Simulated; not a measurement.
# EuF2: parallel and opposed starts

Wanted: the moments of EuF2 and the energy of each order that was tried.

Main program and level: unnamed code; PBEsol with U = 6 eV on Eu f; plane-wave spin-polarised DFT, collinear, default PAW files, self-consistent single point.

The database entry behind the starting cell differs from later determinations by our own check (about 0.8 % short), so it need not match the best structure at ambient conditions.

**1. The structure**

The structure is cubic, space group Fm-3m (No. 225). Conventional cell: a = 5.796 Å, b = 5.796 Å, c = 5.796 Å, α = 90.00°, β = 90.00°, γ = 90.00°. Nearest to Eu lie 8 F at 2.51 Å. F has 4 Eu at 2.51 Å nearest. Farther neighbours and most contacts between anions are not listed.

**2. Order 1, typed as ferro +**

The first start has every moment pointing the same way.

input.yaml

```yaml
crystal:
  lattice:
    - [0.0, 2.898, 2.898]
    - [2.898, 0.0, 2.898]
    - [2.898, 2.898, 0.0]
  atoms:
    - { symbol: Eu, position: [0.0, 0.0, 0.0], spin: 7.0 }
    - { symbol: F, position: [0.25, 0.25, 0.25] }
    - { symbol: F, position: [0.75, 0.75, 0.75] }
magnetization:
  spin_polarized: true
kpoints:
  mp_grid: { grid: [10, 10, 10] }
hamiltonian:
  xc: pbesol
  hubbard: { sites: [{ species: Eu, l: f, u_eff: 6.0 }] }
scf:
  occupations: { method: fermi_dirac, width: 0.1 }
checkpoint:
  write: ground.run
  compress: false
  write_wavefunctions: false
  write_every: 100000
```

The run is started by

```
$ dft run input.yaml --threads 4 --pin off --max-ram 8192MiB --backend cpu --events-out ev --progress --plain --runs-dir out
```

Numbers of over 12 decimals in the logs are rounded to 6 here.

Output:

```text
Eu: projections on atomic orbitals take those of the free atom [Kr 4d10] 4f7 5s2 5p6 5d0 6s2, of charge +0.00 (hamiltonian.pseudopotentials.projection_atoms); the dataset's partial waves leave at most 1.0e-3 of an orbital's norm unspanned inside its sphere
F: projections on atomic orbitals take those of the free atom [He] 2s2 2p5, of charge +0.00 (hamiltonian.pseudopotentials.projection_atoms); the dataset's partial waves leave at most 1.6e-8 of an orbital's norm unspanned inside its sphere
Engine: dft, aarch64-unknown-linux-gnu
Pseudopotentials: kind: paw
Pseudopotential: Eu, paw, valence charge 17, recommended cutoff 420 eV (normal), Eu.paw
Pseudopotential: F, paw, valence charge 7, recommended cutoff 420 eV (normal), F.paw
Functional definition: PBEsol
  exchange = pbesol_x
  correlation = pbesol_c
Crystal: 3 atoms, lattice volume = 48.677 Å³
Basis set: ecut = 420 eV, 941 PW (Γ)
Bands: 27, of which v1, the nominal top of the filled ones, is band 16 counted from 1 (15 counted from 0)
Symmetry: 48 space group operations
Space group: Fm-3m (ITA 225), of the structure as read, at distance tolerance 3.7e-5 Å
Magnetic group: BNS 225.116 (UNI 1618), of the structure as read, at distance tolerance 3.7e-5 Å
k-points: 47 of 1000
Non-local potential: Eu, projectors of the file, l = 0: 3, l = 1: 2, l = 2: 2, l = 3: 3
Non-local potential: F, projectors of the file, l = 0: 2, l = 1: 2, l = 2: 1
PAW form: soft (Blöchl's): semilocal exchange-correlation on the pseudo side does not see the compensation charge
PAW frozen core: Eu, regenerated for the run's functional, and the local potential with it (the file was generated under x = pbe(κ = 0.804, μ = 0.219515), c = pbe(β = 0.066725))
PAW frozen core: F, regenerated for the run's functional, and the local potential with it (the file was generated under x = pbe(κ = 0.804, μ = 0.219515), c = pbe(β = 0.066725))
PAW one-centre angular grid: Eu, 590 points (default); XC on 64 Gauss nodes
PAW one-centre angular grid: F, 110 points (default); XC on 64 Gauss nodes
Initial density: superposition of atomic densities (chi_scale 0.1, normalization cell)
Initial wavefunctions: pseudopotential atomic-orbital guess
Functional: x = pbesol(κ = 0.804, μ = 0.123457), c = pbesol(β = 0.046)
SCF iter   1: F=—  HF=-10269.684362 eV  |F-HF|=—  |Δ(HF+E_count)|=         —  Δρ=7.55e-2 (↑7.55e-2 ↓5.23e-2)  dr2=4.81e0  dr2_m=6.01e-1  M=6.976 μB ∫|m|=7.002 μB  β_m=0.30  ethr=3.10e-3  ⟨swp⟩=5.4  Hψ=10881  notcnv=0  defer=42
preconditioner: auto → Kerker (q_TF=auto, 2.531 Å⁻¹)  [metal: Δε(μ)=0.207 eV  Ē_g=18.159 eV  σ=0.100 eV  W_gap=0.47  n_scr=14 (ndim 8)  ℏωp=28.7 eV  f_vac=0.000  D(μ)=0.14/eV (n_scr^D=0)]
spin=Collinear: Kerker preconditioning applied to the charge; magnetization (m = ρ↑ − ρ↓) channel mixes plain (no charge-response kernel on spin).
SCF iter   2: F=—  HF=-10269.563784 eV  |F-HF|=—  |Δ(HF+E_count)|=   1.21e-1  Δρ=4.60e-2 (↑4.60e-2 ↓3.02e-2)  dr2=1.83e0  dr2_m=2.66e-1  M=6.997 μB ∫|m|=7.038 μB  β_m=0.48  ethr=3.10e-3  ⟨swp⟩=3.6  Hψ=5774  notcnv=0  defer=1
SCF iter   3: F=—  HF=-10270.739443 eV  |F-HF|=—  |Δ(HF+E_count)|=    1.18e0  Δρ=1.78e-2 (↑1.78e-2 ↓1.17e-2)  dr2=4.16e-1  dr2_m=2.39e-2  M=7.000 μB ∫|m|=7.067 μB  β_m=0.74  ethr=3.10e-3  ⟨swp⟩=2.9  Hψ=5079  notcnv=0
SCF iter   4: F=—  HF=-10270.861598 eV  |F-HF|=—  |Δ(HF+E_count)|=   1.22e-1  Δρ=5.70e-3 (↑5.70e-3 ↓4.32e-3)  dr2=6.12e-2  dr2_m=2.81e-3  M=7.000 μB ∫|m|=7.064 μB  β_m=0.87  ethr=1.34e-3  ⟨swp⟩=2.5  Hψ=5635  notcnv=0
SCF iter   5: F=—  HF=-10270.893264 eV  |F-HF|=—  |Δ(HF+E_count)|=   3.17e-2  Δρ=3.09e-3 (↑3.09e-3 ↓2.68e-3)  dr2=1.97e-2  dr2_m=2.72e-4  M=7.000 μB ∫|m|=7.066 μB  β_m=0.89  ethr=1.97e-4  ⟨swp⟩=2.7  Hψ=4724  notcnv=0
SCF iter   6: F=—  HF=-10270.899451 eV  |F-HF|=—  |Δ(HF+E_count)|=   6.19e-3  Δρ=1.66e-3 (↑1.65e-3 ↓1.66e-3)  dr2=5.03e-3  dr2_m=7.65e-5  M=7.000 μB ∫|m|=7.066 μB  β_m=0.78  ethr=6.37e-5  ⟨swp⟩=2.2  Hψ=4786  notcnv=0
SCF iter   7: F=—  HF=-10270.901632 eV  |F-HF|=—  |Δ(HF+E_count)|=   2.18e-3  Δρ=6.14e-4 (↑6.14e-4 ↓4.54e-4)  dr2=4.15e-4  dr2_m=3.60e-5  M=7.000 μB ∫|m|=7.066 μB  β_m=0.89  ethr=1.62e-5  ⟨swp⟩=2.1  Hψ=4892  notcnv=0
SCF iter   8: F=—  HF=-10270.903433 eV  |F-HF|=—  |Δ(HF+E_count)|=   1.80e-3  Δρ=1.52e-4 (↑1.52e-4 ↓1.46e-4)  dr2=3.35e-5  dr2_m=3.03e-7  M=7.000 μB ∫|m|=7.067 μB  β_m=0.94  ethr=1.34e-6  ⟨swp⟩=2.0  Hψ=4723  notcnv=0
Initial density: handed on by an earlier stage of this run
iter 1 solved again at ethr=1.09e-7 eV; its pass at ethr=3.23e-6 eV (dr2=3.37e-5 eV) is discarded
SCF iter   1: F=—  HF=-10270.903434 eV  |F-HF|=—  |Δ(HF+E_count)|=         —  Δρ=1.51e-4 (↑1.49e-4 ↓1.51e-4)  dr2=3.43e-5  dr2_m=2.45e-7  M=7.000 μB ∫|m|=7.066 μB  ethr=1.09e-7  ⟨swp⟩=1.8  Hψ=17485  notcnv=0
iteration 1: the SCF starts in the orbital order of the open f shells that the search before it chose, by its bands or by converging an SCF in each of two, with that order's moments; no other order was found more than 0.2 meV higher (one found slightly lower counts as degenerate)
preconditioner: auto → none  [insulator: Δε(μ)=2.299 eV  Ē_g=17.603 eV  σ=0.100 eV  W_gap=1.00  n_scr=14 (ndim 8)  ℏωp=28.7 eV  f_vac=0.148  D(μ)=0.00/eV (n_scr^D=0)  ε∞_Penn≈3.7]
SCF iter   2: F=—  HF=-10270.903580 eV  |F-HF|=—  |Δ(HF+E_count)|=   1.46e-4  Δρ=2.60e-4 (↑2.60e-4 ↓2.36e-4)  dr2=7.73e-5  dr2_m=2.97e-7  M=7.000 μB ∫|m|=7.066 μB  β_m=0.30  ethr=1.09e-7  ⟨swp⟩=2.0  Hψ=3902  notcnv=0
SCF iter   3: F=—  HF=-10270.903559 eV  |F-HF|=—  |Δ(HF+E_count)|=   2.09e-5  Δρ=1.96e-5 (↑1.96e-5 ↓1.07e-5)  dr2=3.89e-7  dr2_m=1.54e-8  M=7.000 μB ∫|m|=7.066 μB  β_m=0.31  ethr=1.09e-7  ⟨swp⟩=2.0  Hψ=3901  notcnv=0
SCF iter   4: F=—  HF=-10270.903560 eV  |F-HF|=—  |Δ(HF+E_count)|=   7.79e-7  Δρ=8.50e-6 (↑8.50e-6 ↓5.45e-6)  dr2=1.03e-7  dr2_m=6.29e-9  M=7.000 μB ∫|m|=7.066 μB  β_m=0.46  ethr=3.23e-10  ⟨swp⟩=5.1  Hψ=9529  notcnv=0
SCF iter   5: F=-10270.903561 eV  HF=-10270.903561 eV  |F-HF|=1.64e-7  |Δ(HF+E_count)|=   8.08e-7  Δρ=4.24e-6 (↑4.24e-6 ↓2.32e-6)  dr2=2.18e-8  dr2_m=1.98e-9  M=7.000 μB ∫|m|=7.066 μB  ethr=3.23e-10  ⟨swp⟩=4.4  Hψ=8168  notcnv=0
SCF 1 converged in 5 iterations: F = -10270.903561 eV  dr2 = 2.18e-8
  greatest PAW one-centre occupation: 1.000 electrons in one spin orbital (limit 2), on the Eu atom at site 0 (counted from 0), in its partial waves of l = 0
SCF converged after 13 iterations (8 of them in the search for the orbital order of the open f shells)
Magnetization: 7.0000 μB (19.0000 up, 12.0000 down)
Absolute magnetization: 7.0662 μB (∫|ρ↑−ρ↓|, with the PAW one-centre terms)
Spin contamination: 0.0053 ħ² per cell (⟨S²⟩ above its minimum at these occupations)
Per-site moments (μB) at R_I (Å): [(6.762307, 1.035268), (-0.00609439, 1.035268), (-0.00609439, 1.035268)]
Free energy (F): -10270.903561 eV
Harris-Foulkes:  -10270.903561 eV  (|F-HF|=1.64e-7)
Internal energy: -10270.903560 eV  (E = F + TS)
E sigma→0 (E₀):  -10270.903560 eV
Entropy (-TS):   -0.000001 eV (-0.000 meV/atom)
Fermi energy:    10.431849 eV
--- Per-component energies (eV) ---
  E_band       = -52.425638
  E_kinetic    = 762.601577
  E_local      = -3029.318581  (includes V_loc(G=0)·N_el)
  E_nonlocal   = 635.199241
  E_hartree    = 1184.383565
  E_xc         = -332.700003
  E_vxc        = -404.601052  (∫ρ·V_xc dr)
  E_hubbard    = 0.087802  (on-site DFT+U / exact-exchange correction)
  E_vhub       = -20.860186  (the Hubbard potential's part of the band-sum identity)
  E_paw        = -6680.899751  (= ΣΔE_a)
  E_vpaw       = -364.213545  (= ΣTr[D̂ρ^β])
  E_aug_tail   = 0.004112  (compensation charges beyond the density's cutoff)
  E_ewald      = -2810.933238
  E_core_change = 0.671716  (= ΣΔE_core)
  E_smearing   = -0.000001  (= −TS)
  E_closure    = 0.000000  (closes the sum)
  Σ components = -10270.903561   (vs F -10270.903561, Δ=0.00e0)
--- Band table (eV; the first three rows and the last of 94) ---
  k-point 0 ↑: bands = [... 12 lower, 8.7086, 8.7086, 8.7086, 8.7903, 8.8242, 8.8242, 8.8242, 11.2606, ... 7 higher]
  k-point 1 ↑: bands = [... 12 lower, 8.7031, 8.7031, 8.7091, 8.7902, 8.8028, 8.8183, 8.8183, 11.5310, ... 7 higher]
  k-point 2 ↑: bands = [... 12 lower, 8.6857, 8.6857, 8.7104, 8.7254, 8.8097, 8.8097, 8.8164, 12.2219, ... 7 higher]
  k-point 46 ↓: bands = [... 12 lower, 13.1989, 15.6355, 15.9578, 16.2478, 18.1598, 19.0283, 19.0668, 19.2520, ... 7 higher]
Occupation matrices written to <dir>
```

It took 5.5 s on 4 threads of Arm Neoverse V1, shared host; peak memory 0.46 GiB; 19 s of CPU time.

Site moment by atom:

```csv
atom,site moment (μB)
Eu1,6.76
F2,-0.01
F3,-0.01
```

The run ends ferromagnetic, with moments up to 6.76 μB.

**3. Start 2: antiferro q=(0,0,1/2) +−**

Wavevectors q are in fractions of the reciprocal vectors of the first cell as typed.

Opposed moments come next; the k mesh has the same density, so that energies compare.

This order needs a doubled cell of 6 atoms.

input.yaml, the sections that differ from step 2:

```yaml
crystal:
  lattice:
    - [0.0, 2.898, 2.898]
    - [2.898, 0.0, 2.898]
    - [5.796, 5.796, 0.0]
  atoms:
    - { symbol: Eu, position: [0.0, 0.0, 0.0], spin: 7.0 }
    - { symbol: Eu, position: [0.0, 0.0, 0.5], spin: -7.0 }
    - { symbol: F, position: [0.25, 0.25, 0.125] }
    - { symbol: F, position: [0.25, 0.25, 0.625] }
    - { symbol: F, position: [0.75, 0.75, 0.375] }
    - { symbol: F, position: [0.75, 0.75, 0.875] }
kpoints:
  mp_grid: { grid: [10, 10, 5] }
# magnetization, hamiltonian, scf, checkpoint: as in step 2
```

Output:

```text
[...]
Crystal: 6 atoms, lattice volume = 97.354 Å³
Basis set: ecut = 420 eV, 1901 PW (Γ)
Bands: 49, of which v1, the nominal top of the filled ones, is band 31 counted from 1 (30 counted from 0)
Symmetry: 12 space group operations
[...]
k-points: 58 of 500
[...]
Starting magnetic order: antiferromagnet; a translation exchanges its spin sublattices: spin-degenerate at every k-point
[...]
SCF iter   1: F=—  HF=-20539.288212 eV  |F-HF|=—  |Δ(HF+E_count)|=         —  Δρ=6.57e-2 (↑6.56e-2 ↓6.57e-2)  dr2=9.77e0  dr2_m=1.24e0  M=-0.000 μB ∫|m|=13.860 μB  β_m=0.30  ethr=3.10e-3  ⟨swp⟩=5.0  Hψ=21254  notcnv=0  defer=66
[...]
SCF iter   1: F=—  HF=-20541.807712 eV  |F-HF|=—  |Δ(HF+E_count)|=         —  Δρ=1.44e-4 (↑1.35e-4 ↓1.44e-4)  dr2=5.59e-5  dr2_m=2.37e-6  M=0.000 μB ∫|m|=14.086 μB  ethr=8.93e-8  ⟨swp⟩=2.4  Hψ=36090  notcnv=0
[...]
spin=Collinear: Resta preconditioning applied to the charge; magnetization (m = ρ↑ − ρ↓) channel mixes plain (no charge-response kernel on spin).
SCF iter   2: F=—  HF=-20541.807959 eV  |F-HF|=—  |Δ(HF+E_count)|=   2.47e-4  Δρ=2.17e-4 (↑2.05e-4 ↓2.17e-4)  dr2=1.02e-4  dr2_m=1.03e-6  M=-0.000 μB ∫|m|=14.086 μB  β_m=0.30  ethr=8.93e-8  ⟨swp⟩=2.0  Hψ=9267  notcnv=0
[...]
SCF iter   5: F=-20541.807931 eV  HF=-20541.807931 eV  |F-HF|=1.98e-7  |Δ(HF+E_count)|=   1.69e-6  Δρ=5.38e-6 (↑5.38e-6 ↓3.16e-6)  dr2=8.12e-8  dr2_m=4.56e-9  M=0.000 μB ∫|m|=14.086 μB  ethr=1.61e-10  ⟨swp⟩=6.1  Hψ=20544  notcnv=0
SCF 1 converged in 5 iterations: F = -20541.807931 eV  dr2 = 8.12e-8
[...]
SCF converged after 13 iterations (8 of them in the search for the orbital order of the open f shells)
Magnetization: 0.0000 μB (31.0000 up, 31.0000 down)
Absolute magnetization: 14.0867 μB (∫|ρ↑−ρ↓|, with the PAW one-centre terms)
[...]
Per-site moments (μB) at R_I (Å): [(6.762235, 1.035268), (-6.762221, 1.035268), (-0.00308929, 1.035268), (0.00308739, 1.035268), (0.00308739, 1.035268), (-0.00308929, 1.035268)]
Free energy (F): -20541.807931 eV
[...]
Internal energy: -20541.807930 eV  (E = F + TS)
E sigma→0 (E₀):  -20541.807930 eV
Entropy (-TS):   -0.000001 eV (-0.000 meV/atom)
Fermi energy:    10.493966 eV
[...]
--- Band table (eV; the first three rows and the last of 116) ---
  k-point 0 ↑: bands = [... 27 lower, 8.7112, 8.8085, 8.8085, 8.8406, 11.4613, 14.1913, 14.1913, 14.7015, ... 14 higher]
  k-point 1 ↑: bands = [... 27 lower, 8.7112, 8.8082, 8.8082, 8.8372, 11.7292, 14.0924, 14.1889, 14.1889, ... 14 higher]
  k-point 2 ↑: bands = [... 27 lower, 8.7112, 8.8078, 8.8078, 8.8315, 12.4084, 13.2920, 14.1852, 14.1852, ... 14 higher]
  k-point 57 ↓: bands = [... 27 lower, 8.6919, 8.7050, 8.7137, 8.9282, 13.0248, 13.2697, 14.9917, 15.0024, ... 14 higher]
Occupation matrices written to <dir>
```

Run time: 22 s. Hardware: 4 threads; peak memory 0.8 GiB.

Site moment by atom:

| atom | site moment (μB) |
| --- | --- |
| Eu1 | 6.76 |
| Eu2 | -6.76 |
| F3 | 0.00 |
| F4 | 0.00 |
| F5 | 0.00 |
| F6 | 0.00 |

The run ends antiferromagnetic, with moments up to 6.76 μB, 0.135 meV an atom below the first run in free energy.

**4. Start 3: antiferro q=(0,1/2,1/2) +−**

The density is converged from the given moments; the state reached depends on that start.

The cell is doubled to 6 atoms to hold this order.

This run holds the same structure in another cell (b 4.098 → 8.197 Å, c 8.197 → 7.099 Å, α 60.0 → 30.0°, β 60.0 → 54.7°).

input.yaml, the sections that differ from step 3:

```yaml
crystal:
  lattice:
    - [0.0, 2.898, 2.898]
    - [5.796, 0.0, 5.796]
    - [5.796, 2.898, 2.898]
  atoms:
    - { symbol: Eu, position: [0.0, 0.0, 0.0], spin: 7.0 }
    - { symbol: Eu, position: [0.0, 0.5, 0.0], spin: -7.0 }
    - { symbol: F, position: [0.25, 0.0, 0.25] }
    - { symbol: F, position: [0.25, 0.5, 0.25] }
    - { symbol: F, position: [0.75, 0.0, 0.75] }
    - { symbol: F, position: [0.75, 0.5, 0.75] }
kpoints:
  mp_grid: { grid: [10, 5, 10] }
# magnetization, hamiltonian, scf, checkpoint: as in step 3
```

Output:

```text
[...]
k-point 1 ↑: bands = [... 27 lower, 8.7536, 8.7654, 8.7729, 8.8729, 11.7327, 12.6890, 14.4330, 14.6467, ... 14 higher]
  k-point 2 ↑: bands = [... 27 lower, 8.7121, 8.7440, 8.7766, 8.8697, 12.4212, 12.9508, 14.4181, 14.6698, ... 14 higher]
  k-point 62 ↓: bands = [... 27 lower, 8.7173, 8.7173, 8.7415, 8.9522, 12.6952, 13.2353, 14.9927, 14.9999, ... 14 higher]
Occupation matrices written to <dir>
[key lines of the parts left out:]
SCF converged after 13 iterations (8 of them in the search for the orbital order of the open f shells)
Magnetization: 0.0000 μB (31.0000 up, 31.0000 down)
Free energy (F): -20541.807982 eV
Fermi energy:    10.494408 eV
```

Run time: 25 s. Hardware: 4 threads; peak memory 0.81 GiB; 97 s of CPU time.

Site moment by atom:

```
atom  site moment (μB)
 Eu1              6.76
 Eu2             -6.76
  F3              0.00
  F4              0.00
  F5              0.00
  F6              0.00
```

The run ends antiferromagnetic, with moments up to 6.76 μB, 0.143 meV an atom below the first run in free energy.

**5. The states side by side**

Lowest of the starts tried; no proof of the ground state. Ranking, by row:

| typed order | final state | order kept | energy over the lowest (meV an atom) | energy (meV a magnetic atom) | largest moment (μB) | net moment (μB a cell) | atoms |
| --- | --- | --- | --- | --- | --- | --- | --- |
| antiferro q=(0,1/2,1/2) +- | antiferromagnetic | yes | 0 | 0 | 6.762 | 0 | 6 |
| antiferro q=(0,0,1/2) +- | antiferromagnetic | yes | 0.009 | 0.026 | 6.762 | 0 | 6 |
| ferro + | ferromagnetic | yes | 0.143 | 0.43 | 6.762 | 7 | 3 |

**6. Do the couplings give these energies?**

Couplings from a run on the lowest state (constrained moments), the nearest shells, then any above a tenth of the largest J:

```csv
pair,distance (Å),mean J (meV),range within the shell (meV)
Eu–Eu,4.10,-0.0265,0.048
Eu–Eu,5.80,-0.00416,0
Eu–Eu,7.10,2.9e-4,0
Eu–Eu,8.20,1.9e-4,0
Eu–Eu,9.16,1.0e-5,0
Eu–Eu,10.04,3.0e-5,0
```

With E = −Σ J e·e over ordered pairs, summed pair by pair out to 10.84 Å, the orders cost (meV a magnetic atom):

```csv
typed order,self-consistent,from the couplings
"antiferro q=(0,1/2,1/2) +-",0.0,0.0
"antiferro q=(0,0,1/2) +-",0.0,0.3
ferro +,0.4,0.7
```

**7. Outcome**

| Property | Result |
| --- | --- |
| lowest state found | antiferromagnetic (typed antiferro q=(0,1/2,1/2) +−) |
| largest site moment in that state | 6.76 μB |
| net moment a cell in that state | 0 μB |
| next state | antiferromagnetic, 0.0257 meV a magnetic atom higher |

**Reading.** Of the runs that finished, the antiferromagnetic state from the start «antiferro q=(0,1/2,1/2) +−» lies lowest, with moments up to 6.76 μB, 0.026 meV a magnetic atom below the next, another antiferromagnetic state. The two lowest states lie so close that the mesh, the functional or spin–orbit coupling could swap them. The moments on Eu change by no more than 1 % between the orders, so they keep their size. The couplings rank the orders as the self-consistent runs do; the largest miss is 0.284 meV, on an order at 0.0257 meV.

**Limits.** Only 3 distinct collinear end states were compared; further patterns, canted and longer-period orders are not in the ranking. The cell is a database entry; whether it is the phase that this substance takes at low temperature was not checked, so the results belong to this structure alone. The 4f shell is half filled, so it carries no orbital moment to first order.

[Logs and program files are shortened in this print: banners, set-up blocks, solver, clock and traceback lines can be left out without a mark of their own.]

[Logs are printed without paths, hosts, clocks, repeated set-up lines and the standing remarks that a program may print on its own settings, such as how far it seeks lower states.]

[Hosts, paths, dates, database ids (printed as entryN), source tags and the programs' standing remarks are cut or masked in the printed files.]

[Where a cell is said to come from a database of computed structures, the database is the Materials Project.]
